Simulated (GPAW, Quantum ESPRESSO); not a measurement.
# Near-edge structure at the O K edge of Ca3SnO (Pm-3m)

Do two independent programs agree on the O K edge of Ca3SnO (Pm-3m)? The same cell and functional are run with XSpectra and with GPAW.

Method: core-hole supercells, plane-wave PAW LDA (first program; GPAW 26.7.0 follows as the second), in Quantum ESPRESSO 7.5.

This is a report of a sequence of runs, with most program output left out.

### 1. The starting structure

It takes space group Pm-3m (No. 221, cubic). Conventional cell: a = 4.834 Å, b = 4.834 Å, c = 4.834 Å, α = 90.00°, β = 90.00°, γ = 90.00°. Nearest to Sn lie 12 Ca at 3.42 Å. Nearest to Ca lie 2 O at 2.42 Å. Nearest to O lie 6 Ca at 2.42 Å. Farther neighbours and most contacts between anions are not listed.

Structure file:

```cif
data_structure
_symmetry_space_group_name_H-M 'P 1'
_symmetry_Int_Tables_number 1
_cell_length_a 4.8340
_cell_length_b 4.8340
_cell_length_c 4.8340
_cell_angle_alpha 90.000
_cell_angle_beta 90.000
_cell_angle_gamma 90.000
_cell_volume 112.96
loop_
_atom_site_label
_atom_site_type_symbol
_atom_site_fract_x
_atom_site_fract_y
_atom_site_fract_z
_atom_site_occupancy
Sn1 Sn 0.00000 0.00000 0.00000 1
Ca2 Ca 0.50000 0.50000 0.00000 1
Ca3 Ca 0.50000 0.00000 0.50000 1
Ca4 Ca 0.00000 0.50000 0.50000 1
O5 O 0.50000 0.50000 0.50000 1
```

### 2. Ground state of the crystal (Quantum ESPRESSO)

The ground state comes first: it tells whether the system has a gap, which decides how the excited electron is treated.

The PAW data sets are made with ld1.x, with reconstruction data.

Contents of scf.in:

```
&control
   calculation='scf', prefix='x', pseudo_dir='../pp', outdir='tmp', tprnfor=.true.
/
&system
   ibrav=0, nat=5, ntyp=3, nbnd=31
   ecutwfc=50, ecutrho=360
   occupations='smearing', smearing='mv', degauss=0.015
/
&electrons
   conv_thr=5.0e-08, electron_maxstep=120
   mixing_beta=0.5
/
ATOMIC_SPECIES
Sn 1.0 Sn.lda-dn-kjpaw.UPF
Ca 1.0 Ca.lda-spn-kjpaw.UPF
O3 1.0 O.lda-n-kjpaw.UPF
CELL_PARAMETERS angstrom
  4.83400000 0.00000000 0.00000000
  0.00000000 4.83400000 0.00000000
  0.00000000 0.00000000 4.83400000
ATOMIC_POSITIONS crystal
Sn   0.00000000 0.00000000 0.00000000
Ca   0.50000000 0.50000000 0.00000000
Ca   0.50000000 0.00000000 0.50000000
Ca   0.00000000 0.50000000 0.50000000
O3   0.50000000 0.50000000 0.50000000
K_POINTS automatic
6 6 6 0 0 0
```

Command:

```
$ OMP_NUM_THREADS=1 mpirun --oversubscribe --bind-to none -np 4 pw.x -nk 4 -in scf.in > scf.out
```

Wall time 31 s (4 MPI ranks of Arm Neoverse V1, shared host); peak memory 0.18 GiB.

Absorbing atoms carry a label of their own (element plus a letter or digit), as the spectrum program needs them as separate species.

The mesh shows no gap, so the system is treated as a metal and the core electron is put at the Fermi level (neutral cell).

### 3. Spectrum without a core hole, O atom 5 (Quantum ESPRESSO)

Without a hole the spectrum is the empty density of states of the right symmetry on the absorber, weighted by matrix elements. It needs only the small cell and serves as the baseline.

The absorber has 6 Ca at 2.42 Å (octahedral, site symmetry m-3m).

Contents of xspectra.in:

```
&input_xspectra
   calculation='xanes_dipole', edge='K'
   prefix='x', outdir='tmp', xiabs=3, xe0=9.1138
   xonly_plot=.false., x_save_file='xanes.sav'
   xniter=3000, xcheck_conv=20, xerror=0.005
   xcoordcrys=.false., xepsilon(1)=1, xepsilon(2)=0, xepsilon(3)=0
/
&plot
   xnepoint=413, xemin=-10, xemax=45, terminator=.true., cut_occ_states=.true.
   xgamma=0.4
/
&pseudos
   filecore='../O.wfc'
/
&cut_occ
   cut_desmooth=0.1, cut_stepl=0.05, cut_stepu=0.05, cut_ierror=1e-5
/
6 6 6 0 0 0
```

Command:

```
$ OMP_NUM_THREADS=1 mpirun --oversubscribe --bind-to none -np 4 xspectra.x -nk 4 -in xspectra.in > xspectra.out
```

Wall time 76 s (4 MPI ranks); peak memory 0.14 GiB; 5.1 min of CPU time.

The O K spectrum, O atom 5, no core hole (energy from the energy zero of the input (xe0, at the border of filled and empty states); intensity scaled to a mean of 1 over the first 20 eV; the points at xe0, where the cut of filled states can leave a spike, are interpolated):

```tsv
E (eV)	intensity
-2.00	0.05
-1.25	0.07
-0.50	0.12
0.25	0.24
1.00	0.73
1.75	1.32
2.50	1.14
3.25	1.23
4.00	1.02
4.75	1.98
5.50	2.58
6.25	1.88
7.00	1.14
7.75	1.61
8.50	1.05
9.25	0.68
10.00	0.65
10.75	0.59
11.50	0.57
12.25	0.62
13.00	0.63
13.75	0.84
14.50	0.84
15.25	0.90
16.00	0.80
16.75	0.59
17.50	0.87
18.25	0.82
19.00	0.70
19.75	0.71
20.50	0.92
21.25	1.03
22.00	0.86
22.75	0.77
23.50	0.80
24.25	0.82
25.00	0.69
25.75	0.64
26.50	0.79
27.25	0.76
28.00	0.62
28.75	0.62
29.50	0.82
30.25	0.80
31.00	0.86
31.75	0.73
```

Main maxima below 24 eV (height): 2.0 eV (1.33), 3.1 eV (1.28), 5.6 eV (2.58), 7.9 eV (1.63), 15.1 eV (0.93) and 21.0 eV (1.08). A K edge sees empty p states on the absorber.

### 4. Another broadening

The final state's lifetime shortens with energy, so measured features broaden above the edge; the saved Lanczos coefficients are redrawn with a width that grows.

Contents of xspectra_plot.in:

```
&input_xspectra
   calculation='xanes_dipole', edge='K'
   prefix='x', outdir='tmp', xiabs=3, xe0=9.1138
   xonly_plot=.true., x_save_file='xanes.sav'
   xniter=3000, xcheck_conv=20, xerror=0.005
   xcoordcrys=.false., xepsilon(1)=1, xepsilon(2)=0, xepsilon(3)=0
/
&plot
   xnepoint=413, xemin=-10, xemax=45, terminator=.true., cut_occ_states=.true.
   gamma_mode='variable', gamma_energy(1)=4, gamma_energy(2)=25, gamma_value(1)=0.3, gamma_value(2)=2.5
/
&pseudos
   filecore='../O.wfc'
/
&cut_occ
   cut_desmooth=0.1, cut_stepl=0.05, cut_stepu=0.05, cut_ierror=1e-5
/
6 6 6 0 0 0
```

Command:

```
$ OMP_NUM_THREADS=1 xspectra.x -in xspectra_plot.in > xspectra_plot.out
```

Run time: 2.7 s. Hardware: 1 MPI rank; peak memory 0.05 GiB.

With a Lorentzian half width 0.3 eV up to 4 eV, rising linearly to 2.5 eV at 25 eV, the maxima are 2.1 eV (1.42), 3.1 eV (1.38), 5.4 eV (2.50), 7.8 eV (1.40) and 21.0 eV (0.80).

### 5. Supercell without a hole, the energy reference (Quantum ESPRESSO)

The photon energy needs a difference of total energies, so the cell and mesh of the coming hole run are first run without a hole.

Contents of scf.in:

```
&control
   calculation='scf', prefix='x', pseudo_dir='../pp', outdir='tmp', tprnfor=.true.
/
&system
   ibrav=0, nat=10, ntyp=3, nbnd=62
   ecutwfc=50, ecutrho=360
   occupations='smearing', smearing='mv', degauss=0.015
/
&electrons
   conv_thr=1.0e-07, electron_maxstep=120
   mixing_beta=0.5
/
ATOMIC_SPECIES
Sn 1.0 Sn.lda-dn-kjpaw.UPF
Ca 1.0 Ca.lda-spn-kjpaw.UPF
O 1.0 O.lda-n-kjpaw.UPF
CELL_PARAMETERS angstrom
  4.83400000 0.00000000 4.83400000
  0.00000000 4.83400000 4.83400000
  0.00000000 -4.83400000 4.83400000
ATOMIC_POSITIONS crystal
Sn   0.00000000 0.00000000 0.00000000
Sn   0.00000000 0.50000000 0.50000000
Ca   0.50000000 0.00000000 0.50000000
Ca   0.50000000 0.50000000 0.00000000
Ca   0.50000000 0.00000000 0.00000000
Ca   0.50000000 0.50000000 0.50000000
Ca   0.00000000 0.50000000 0.00000000
Ca   0.00000000 0.00000000 0.50000000
O    0.50000000 0.25000000 0.75000000
O    0.50000000 0.75000000 0.25000000
K_POINTS automatic
5 5 5 0 0 0
```

Command:

```
$ OMP_NUM_THREADS=1 mpirun --oversubscribe --bind-to none -np 4 pw.x -nk 4 -in scf.in > scf.out
```

Wall time 83 s (4 MPI ranks); peak memory 0.36 GiB.

Reference energy: -450805.146 eV with the cores included.

### 6. The atom with a core hole (Quantum ESPRESSO)

The frozen core must hold the hole, so the absorber gets a data set of its own.

Contents of O.lda-n-kjpaw-1sch.ld1.in:

```
&input
   title='O', zed=8., rel=1, iswitch=3, dft='PZ',
   config='1s1 2s2 2p5'
/
&inputp
   file_pseudopw='O.lda-n-kjpaw-1sch.UPF', author='',
   lpaw=.true.,
   pseudotype=3,
   lloc=-1,
   rcloc=1.1,
   which_augfun='PSQ',
   rmatch_augfun_nc=.true.,
   nlcc=.true.,
   new_core_ps=.true.,
   rcore=0.7,
   tm=.true.,
   zval=7,
   lgipaw_reconstruction=.true., use_paw_as_gipaw=.true.
/
4
2S  1  0  2.00  0.00  1.00  1.30  0.0
2S  1  0  0.00  1.00  1.00  1.30  0.0
2P  2  1  5.00  0.00  0.90  1.35  0.0
2P  2  1  0.00  0.05  0.90  1.35  0.0
```

Command:

```
$ ld1.x < O.lda-n-kjpaw-1sch.ld1.in > O.lda-n-kjpaw-1sch.ld1.out
```

Run time: 0.67 s. Hardware: 1 MPI rank; peak memory 0.12 GiB.

Removing the core electron and adding it to the valence shell costs the free atom 530.6 eV.

### 7. Supercell with XCH, O atom 5 (Quantum ESPRESSO)

The holes are 6.8 Å apart. The excited electron is kept in the cell, where it fills the lowest empty states and screens the hole.

Changes to scf.in since step 5:

```diff
@@ -4,3 +4,3 @@
 &system
-   ibrav=0, nat=10, ntyp=3, nbnd=62
+   ibrav=0, nat=10, ntyp=4, nbnd=63
    ecutwfc=50, ecutrho=360
@@ -15,2 +15,3 @@
 Ca 1.0 Ca.lda-spn-kjpaw.UPF
+O0 1.0 O.lda-n-kjpaw-1sch.UPF
 O 1.0 O.lda-n-kjpaw.UPF
@@ -29,3 +30,3 @@
 Ca   0.00000000 0.00000000 0.50000000
-O    0.50000000 0.25000000 0.75000000
+O0   0.50000000 0.25000000 0.75000000
 O    0.50000000 0.75000000 0.25000000
```

Command:

```
$ OMP_NUM_THREADS=1 mpirun --oversubscribe --bind-to none -np 4 pw.x -nk 4 -in scf.in > scf.out
```

Run time: 89 s. Hardware: 4 MPI ranks; peak memory 0.36 GiB; 5.9 min of CPU time.

Energy with the hole: -450270.175 eV, cores included.

### 8. Spectrum with XCH, O atom 5 (Quantum ESPRESSO)

The Lanczos recursion gives the spectrum without computing empty bands; each polarisation needs a run of its own on the full k mesh. xe0 is set between filled and empty states, and states below it are cut, here at the Fermi level, which holds the excited electron. The file of filecore holds the core orbital, taken from the hole-free data set.

Changes to xspectra.in since step 3:

```diff
@@ -2,3 +2,3 @@
    calculation='xanes_dipole', edge='K'
-   prefix='x', outdir='tmp', xiabs=3, xe0=9.1138
+   prefix='x', outdir='tmp', xiabs=3, xe0=9.9543
    xonly_plot=.false., x_save_file='xanes.sav'
```

Command:

```
$ OMP_NUM_THREADS=1 mpirun --oversubscribe --bind-to none -np 4 xspectra.x -nk 4 -in xspectra.in > xspectra.out
```

Run time: 4.6 min. Hardware: 4 MPI ranks; peak memory 0.25 GiB.

The O K spectrum, O atom 5, excited-electron core hole (neutral cell) (energy from the energy zero of the input (xe0, at the border of filled and empty states); intensity scaled to a mean of 1 over the first 20 eV; the points at xe0, where the cut of filled states can leave a spike, are interpolated):

```tsv
E (eV)	intensity
-2.00	0.09
-1.25	0.15
-0.50	0.35
0.25	1.25
1.00	1.60
1.75	1.42
2.50	1.02
3.25	1.81
4.00	2.29
4.75	1.87
5.50	0.79
6.25	1.02
7.00	0.99
7.75	0.64
8.50	0.46
9.25	0.55
10.00	0.58
10.75	0.60
11.50	0.55
12.25	0.72
13.00	0.95
13.75	0.91
14.50	0.96
15.25	0.79
16.00	0.85
16.75	0.82
17.50	0.69
18.25	0.84
19.00	0.88
19.75	1.23
20.50	0.88
21.25	0.86
22.00	0.82
22.75	0.91
23.50	0.67
24.25	0.66
25.00	0.76
25.75	0.79
26.50	0.72
27.25	0.68
28.00	0.81
28.75	0.83
29.50	0.85
30.25	0.74
31.00	0.75
31.75	0.72
```

Main maxima below 24 eV (height): 0.8 eV (1.62), 3.8 eV (2.40), 6.6 eV (1.17), 13.1 eV (0.98), 14.4 eV (0.96) and 19.8 eV (1.23). 

The total-energy difference is 534.97 eV. One term is added: -8.83 eV, since the hole is spin-paired here and a spin-polarised one costs that much less in the free atom (computed apart). The photon energy is then 526.14 eV. The functional leaves an error in such absolute values: in the free atom LDA prices this hole 4.1 eV below PBE (computed apart), and PBE is itself good to a few eV.

### 9. Another broadening

Changes to xspectra_plot.in since step 4:

```diff
@@ -2,3 +2,3 @@
    calculation='xanes_dipole', edge='K'
-   prefix='x', outdir='tmp', xiabs=3, xe0=9.1138
+   prefix='x', outdir='tmp', xiabs=3, xe0=9.9543
    xonly_plot=.true., x_save_file='xanes.sav'
```

Command:

```
$ OMP_NUM_THREADS=1 xspectra.x -in xspectra_plot.in > xspectra_plot.out
```

Wall time 3 s (1 MPI rank); peak memory 0.05 GiB.

With a Lorentzian half width 0.3 eV up to 4 eV, rising linearly to 2.5 eV at 25 eV, the maxima are 0.7 eV (1.74), 1.7 eV (1.49), 3.6 eV (2.61), 6.6 eV (1.07) and 19.6 eV (0.85).

### 10. The field without a hole (GPAW)

The second program starts from its own ground state, on the same cell and functional.

Contents of scf.py:

```python
import numpy as np
from ase import Atoms
from ase.parallel import parprint, paropen
from gpaw import GPAW, PW, FermiDirac, Mixer, MixerDif, setup_paths
from gpaw.test import gen
setup_paths.insert(0, '.')
gen('O', name='nch1s', xcname='LDA', corehole=(1, 0, 0), write_xml=True)
from gpaw.mpi import world
world.barrier()

atoms = Atoms('SnCa3O',
    cell=[[4.834, 0, 0],
     [0, 4.834, 0],
     [0, 0, 4.834]],
    scaled_positions=[[0, 0, 0],
     [0.5, 0.5, 0],
     [0.5, 0, 0.5],
     [0, 0.5, 0.5],
     [0.5, 0.5, 0.5]],
    pbc=True)
atoms.calc = calc = GPAW(legacy_gpaw=True, mode=PW(500, force_complex_dtype=True), xc='LDA', setups={4: 'nch1s'},
    kpts={'size': (5, 5, 5), 'gamma': True}, occupations=FermiDirac(0.05),
    charge=0, mixer=Mixer(0.1, 5, 50), maxiter=150,
    convergence={'density': 0.0001, 'eigenstates': 1e-6}, txt='scf.txt')
energy = atoms.get_potential_energy() + calc.get_reference_energy()
ef = calc.get_fermi_level()
out = dict(energy=energy, fermi=ef, forces=atoms.get_forces().tolist())
parprint(f'all-electron energy {energy:.4f} eV, Fermi level {ef:.4f} eV')
ev = np.array([[calc.get_eigenvalues(k, s) for k in range(len(calc.get_ibz_k_points()))] for s in range(calc.get_number_of_spins())])
out['homo'], out['lumo'], out['counts'] = ev[ev < ef].max(), ev[ev > ef].min(), sorted(set((ev < ef).sum((0, 2)).tolist()))
out['filled'] = (ev[:, 0] < ef).sum(1).tolist()
import json
with paropen('out.json', 'w') as f:
    json.dump(out, f)
```

Command:

```
$ OMP_NUM_THREADS=1 mpirun -n 4 gpaw python scf.py
```

The mesh shows no gap, so the system is treated as a metal and the core electron is put at the Fermi level (neutral cell).

### 11. Spectrum without a core hole, O atom 5 (GPAW)

Without a hole the spectrum is the empty density of states of the right symmetry on the absorber, weighted by matrix elements. It needs only the small cell and serves as the baseline. The data set with a hole of occupation 0 only carries the core orbital.

Contents of xas.py:

```python
import numpy as np
from ase import Atoms
from ase.parallel import parprint, paropen
from gpaw import GPAW, PW, FermiDirac, Mixer, MixerDif, setup_paths
from gpaw.test import gen
setup_paths.insert(0, '.')
gen('O', name='nch1s', xcname='LDA', corehole=(1, 0, 0), write_xml=True)
from gpaw.mpi import world
world.barrier()

atoms = Atoms('SnCa3O',
    cell=[[4.834, 0, 0],
     [0, 4.834, 0],
     [0, 0, 4.834]],
    scaled_positions=[[0, 0, 0],
     [0.5, 0.5, 0],
     [0.5, 0, 0.5],
     [0, 0.5, 0.5],
     [0.5, 0.5, 0.5]],
    pbc=True)
atoms.calc = calc = GPAW(legacy_gpaw=True, mode=PW(500, force_complex_dtype=True), xc='LDA', setups={4: 'nch1s'},
    kpts={'size': (7, 7, 7), 'gamma': True}, occupations=FermiDirac(0.1),
    charge=0, mixer=Mixer(0.1, 5, 50), maxiter=150,
    convergence={'density': 0.0001, 'eigenstates': 1e-6}, txt='scf.txt')
energy = atoms.get_potential_energy() + calc.get_reference_energy()
ef = calc.get_fermi_level()
out = dict(energy=energy, fermi=ef, forces=atoms.get_forces().tolist())
parprint(f'all-electron energy {energy:.4f} eV, Fermi level {ef:.4f} eV')
ev = np.array([[calc.get_eigenvalues(k, s) for k in range(len(calc.get_ibz_k_points()))] for s in range(calc.get_number_of_spins())])
out['homo'], out['lumo'], out['counts'] = ev[ev < ef].max(), ev[ev > ef].min(), sorted(set((ev < ef).sum((0, 2)).tolist()))
out['filled'] = (ev[:, 0] < ef).sum(1).tolist()

from ase.units import Ha
from gpaw.xas import dipole_matrix_elements
nb = int(calc.get_number_of_electrons() / 2) + 70
top, nb = nb, nb + 8 + nb // 12
nscf = calc.fixed_density(kpts={'size': (7, 7, 7), 'gamma': True}, nbands=nb,
    convergence={'bands': top, 'eigenstates': 1e-5}, maxiter=60, txt='nscf.txt')
cell = atoms.cell.array
ops = [cell.T @ U.T @ np.linalg.inv(cell.T) for U in nscf.wfs.kd.symmetry.op_scc]
E = np.arange(-25, 34, 0.1)
fwhm = np.interp(E, [4, 25], [0.9, 3.5])
Y, X, zero, highest = 0, 0, 1e9, 1e9
for spin in range(nscf.get_number_of_spins()):
    wfs = nscf.wfs
    A = dipole_matrix_elements(wfs.setups[4])
    eps = np.zeros((wfs.kd.nibzkpts, nb))
    d = np.zeros((3, A.shape[1], wfs.kd.nibzkpts, nb), complex)
    for kpt in wfs.kpt_u:
        if kpt.s == spin and 4 in kpt.P_ani:
            eps[kpt.k] = kpt.eps_n * Ha
            d[:, :, kpt.k] = (kpt.weight * wfs.nspins / 2) ** 0.5 * np.inner(A, kpt.P_ani[4])
    world.sum(eps)
    world.sum(d)
    T = np.einsum('amkn,bmkn->abkn', d, d.conj()).real
    T = sum(np.einsum('ai,ijkn,bj->abkn', R, T, R) for R in ops) / len(ops)
    empty = eps > ef
    zero, highest = min(zero, eps[empty].min()), min(highest, eps[:, top - 1].min())
    lines = [(eps, T, empty)] if spin == 0 else lines + [(eps, T, empty)]
for eps, T, empty in lines:
    f = np.einsum('aakn->akn', T).reshape(3, -1)
    x = eps.ravel() - zero
    w = np.interp(x, E, fwhm) / 2.35482
    g = np.exp(-0.5 * ((E[:, None] - x) / w) ** 2) / (w * (2 * np.pi) ** 0.5)
    Y = Y + (f * empty.ravel()) @ g.T
    X = X + (f * ~empty.ravel()) @ g.T
out.update(E=E.round(2).tolist(), xas=Y.tolist(), xes=X.tolist(), zero=zero, valid=highest - zero, nk=len(eps), nb=nb)
for i in range(0, len(E), 10):
    parprint(f'{E[i]:7.2f}', *(f'{v:10.3e}' for v in Y[:, i]))
import json
with paropen('out.json', 'w') as f:
    json.dump(out, f)
```

Command:

```
$ OMP_NUM_THREADS=1 mpirun -n 4 gpaw python xas.py
```

The O K spectrum, O atom 5, no core hole (energy from the lowest empty level; intensity scaled to a mean of 1 over the first 20 eV):

```tsv
E (eV)	intensity
-2.0	0.00
-1.0	0.00
0.0	0.02
1.0	0.88
2.0	1.43
3.0	1.19
4.0	0.94
5.0	2.87
6.0	2.08
7.0	1.18
8.0	1.36
9.0	0.68
10.0	0.52
11.0	0.53
12.0	0.55
13.0	0.66
14.0	0.82
15.0	0.84
16.0	0.77
17.0	0.75
18.0	0.77
19.0	0.78
20.0	0.84
21.0	0.89
22.0	0.86
23.0	0.80
24.0	0.76
25.0	0.73
26.0	0.72
27.0	0.73
28.0	0.74
```

Main maxima below 24 eV (height): 1.7 eV (1.56), 5.2 eV (3.00), 7.7 eV (1.48), 14.6 eV (0.86) and 21.2 eV (0.89). 

The same matrix elements for filled bands give the O K emission of O atom 5 (ground-state approximation; energy from the lowest empty level, largest value 1):

```tsv
E (eV)	emission
-24.00	0.00
-23.25	0.00
-22.50	0.00
-21.75	0.00
-21.00	0.00
-20.25	0.00
-19.50	0.00
-18.75	0.00
-18.00	0.00
-17.25	0.00
-16.50	0.00
-15.75	0.00
-15.00	0.00
-14.25	0.00
-13.50	0.00
-12.75	0.00
-12.00	0.00
-11.25	0.00
-10.50	0.00
-9.75	0.00
-9.00	0.00
-8.25	0.00
-7.50	0.00
-6.75	0.00
-6.00	0.06
-5.25	0.72
-4.50	0.88
-3.75	0.13
-3.00	0.01
-2.25	0.04
-1.50	0.03
-0.75	0.01
0.00	0.00
0.75	0.00
1.50	0.00
2.25	0.00
3.00	0.00
```

Emission maxima: -4.8 eV (1.00).

### 12. Reference energy of the supercell (GPAW)

Total energies of two programs can't be mixed, so the cell and mesh of GPAW's hole run get a reference energy of their own.

Changes to scf.py since step 10:

```diff
@@ -10,14 +10,19 @@
 
-atoms = Atoms('SnCa3O',
-    cell=[[4.834, 0, 0],
-     [0, 4.834, 0],
-     [0, 0, 4.834]],
+atoms = Atoms('Sn2Ca6O2',
+    cell=[[4.834, 0, 4.834],
+     [0, 4.834, 4.834],
+     [0, -4.834, 4.834]],
     scaled_positions=[[0, 0, 0],
+     [0, 0.5, 0.5],
+     [0.5, 0, 0.5],
      [0.5, 0.5, 0],
-     [0.5, 0, 0.5],
-     [0, 0.5, 0.5],
-     [0.5, 0.5, 0.5]],
+     [0.5, 0, 0],
+     [0.5, 0.5, 0.5],
+     [0, 0.5, 0],
+     [0, 0, 0.5],
+     [0.5, 0.25, 0.75],
+     [0.5, 0.75, 0.25]],
     pbc=True)
-atoms.calc = calc = GPAW(legacy_gpaw=True, mode=PW(500, force_complex_dtype=True), xc='LDA', setups={4: 'nch1s'},
-    kpts={'size': (5, 5, 5), 'gamma': True}, occupations=FermiDirac(0.05),
+atoms.calc = calc = GPAW(legacy_gpaw=True, mode=PW(500, force_complex_dtype=True), xc='LDA', setups={8: 'nch1s'},
+    kpts={'size': (5, 5, 5), 'gamma': True}, occupations=FermiDirac(0.1),
     charge=0, mixer=Mixer(0.1, 5, 50), maxiter=150,
```

Command:

```
$ OMP_NUM_THREADS=1 mpirun -n 4 gpaw python scf.py
```

Reference energy: -450637.382 eV with the cores included.

[end of part 1 of 2]

[Logs are printed without paths, hosts, clocks, repeated set-up lines and the standing remarks that a program may print on its own settings, such as how far it seeks lower states.]

[Hosts, paths, dates, database ids (printed as entryN), source tags and the programs' standing remarks are cut or masked in the printed files.]

[Lists of maxima count a maximum above −3 eV only where it reaches 4 % of the highest in the window and stands out from its surroundings by 2 % of it (1.5 % where it reaches 55 %); shoulders and weaker maxima are passed over, and of the rest the first, up to two pre-edge ones and the few strongest are named.]
